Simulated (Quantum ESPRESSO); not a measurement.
# BN (P6_3/mmc): potentials for phonons

Wanted: the same phonon run on BN (P6_3/mmc) at several levels.

Main program and level: Quantum ESPRESSO 7.5; DFT LDA, scalar-relativistic, plane waves, PseudoDojo norm-conserving pseudopotentials.

The database entry behind the starting cell differs from later determinations by our own check (about 0.3 % short, minor phase), so it need not match the best structure at ambient conditions.

### Step 1. The starting structure

The structure is hexagonal, space group P6_3/mmc (No. 194). Conventional cell: a = 2.498 Å, b = 2.498 Å, c = 6.636 Å, α = 90.00°, β = 90.00°, γ = 120.00°. B has 3 N at 1.44 Å nearest. Nearest to N lie 3 B at 1.44 Å. Farther neighbours and most contacts between anions are not listed.

### Step 2. A first look

A cheap run with smearing and empty bands tells whether the crystal has a gap, which decides between fixed occupations and smearing later on.

Input file probe.in:

```
&control
   calculation = 'scf'
   prefix = 'x'
   outdir = './tmp'
   pseudo_dir = './pseudo'
   tprnfor = .true.
   tstress = .true.
   verbosity = 'high'
/
&system
   ibrav = 4
   celldm(1) = 4.72098939
   celldm(3) = 2.65614993
   nat = 4
   ntyp = 2
   ecutwfc = 84.0
   occupations = 'smearing'
   smearing = 'gaussian'
   degauss = 0.01
/
&electrons
   conv_thr = 1.0d-07
   mixing_beta = 0.7
   electron_maxstep = 100
/
ATOMIC_SPECIES
 B      10.8100  B.upf
 N      14.0070  N.upf
ATOMIC_POSITIONS crystal
 B      0.333333333   0.666666667   0.250000000
 B      0.666666667   0.333333333   0.750000000
 N      0.333333333   0.666666667   0.750000000
 N      0.666666667   0.333333333   0.250000000
K_POINTS automatic
 9 9 4 0 0 0
```

On the command line:

```
$ OMP_NUM_THREADS=1 mpirun -n 4 pw.x -nk 4 -in probe.in > probe.out
```

The runs that follow: relaxing the cell and atoms; ground state; linear response at Γ; zone-centre analysis; the LO-TO splitting (1 0 0); modes along a direction of q (0 0 1); modes along a direction of q (1 1 1); relaxation, LDA, GBRV ultrasoft; self-consistent run for the response, LDA, GBRV ultrasoft; linear response at Γ, LDA, GBRV ultrasoft; zone-centre analysis, LDA, GBRV ultrasoft; the ladder. Settings of the main run: cutoff 84 Ry, 9×9×4 k-mesh, fixed occupations, response threshold 1.00e-18, field response on, q point (0, 0, 0).

What does the calculation give for the highest optical zone-centre mode and highest mode moved by the LO-TO term?

Counted from their means, the levels span 0.4 % in volume and 0.0 % in the highest listed mode, with one functional throughout. Left out of this account: PBE with PseudoDojo NC, since it is gradient-corrected and no frozen-mode check or second program bears its response out. What is said of the levels holds for those shown. At the LDA level the optical modes of BN (P6_3/mmc) at the zone centre (no LO-TO term) run from 50 to 1386 cm⁻¹.

* volume per atom: 8.69 Å³
* gap on the k-mesh: 4.25 eV
* highest optical zone-centre mode (no LO-TO term): 1386 cm⁻¹
* lowest optical zone-centre mode: 50.5 cm⁻¹
* highest mode moved by the LO-TO term: 1618 cm⁻¹
* mean high-frequency dielectric constant: 4.18
* largest Born charge in size (third of the trace): 2.07 e
* mean static dielectric constant: 5.53
* imaginary optical modes at the zone centre, first level (no q mesh in this session): none
* highest listed optical mode, LDA with PseudoDojo NC: 1386 cm⁻¹
* highest listed optical mode, LDA with GBRV ultrasoft: 1386 cm⁻¹

Along the directions run, the highest mode that the macroscopic field moves lies at 1618 cm⁻¹. Lattice motion raises the mean dielectric constant from 4.180 to 5.533. Of the 9 optical modes, 4 are Raman active alone, 2 are silent and 3 are infrared active alone; inversion symmetry keeps the two sets apart. These are harmonic frequencies at zero temperature: anharmonic shifts and linewidths and thermal expansion are left out. The LDA runs differ in the fit of the correlation energy, Perdew-Zunger in some and Perdew-Wang in others.

Measured cost of this study's runs, whether or not they are used above (LDA, BN, 4 atoms, k-mesh 9×9×4), on shared hosts:

| program | run | cutoff | hardware | runs | wall time |
| --- | --- | --- | --- | --- | --- |
| Quantum ESPRESSO's pw.x | SCF | 84 Ry | 4 MPI ranks of Arm Neoverse V2 | 2 | 5.8 to 8.4 s each |
| Quantum ESPRESSO's pw.x | cell relaxation | 101 Ry | 4 MPI ranks of Arm Neoverse V2 | 1 | 55 s |
| Quantum ESPRESSO's ph.x | phonons by linear response | 84 Ry | 4 MPI ranks of Arm Neoverse V2 | 1 | 1.8 min |
| Quantum ESPRESSO's dynmat.x | zone-centre modes, IR and Raman | 84 Ry | 1 thread of Arm Neoverse V2 | 4 | 0.51 to 0.53 s each |
| Quantum ESPRESSO's pw.x | cell relaxation (not converged) | 54 Ry | 4 MPI ranks of Arm Neoverse V2 | 1 | 32 s |
| Quantum ESPRESSO's pw.x | SCF | 45 Ry | 4 MPI ranks of Arm Neoverse V2 | 1 | 3 s |
| Quantum ESPRESSO's ph.x | phonons by linear response | 45 Ry | 4 MPI ranks of Arm Neoverse V2 | 1 | 47 s |
| Quantum ESPRESSO's dynmat.x | zone-centre modes, IR and Raman | 45 Ry | 1 thread of Arm Neoverse V2 | 1 | 0.52 s |

Each time is that of one step. Some steps read the files of earlier runs, which need not all be listed here.

[Host names and launcher messages were left out of these logs when they were recorded.]

[Logs are printed without paths, hosts, clocks, repeated set-up lines and the standing remarks that a program may print on its own settings, such as how far it seeks lower states.]

[Hosts, paths, dates, database ids (printed as entryN), source tags and the programs' standing remarks are cut or masked in the printed files.]
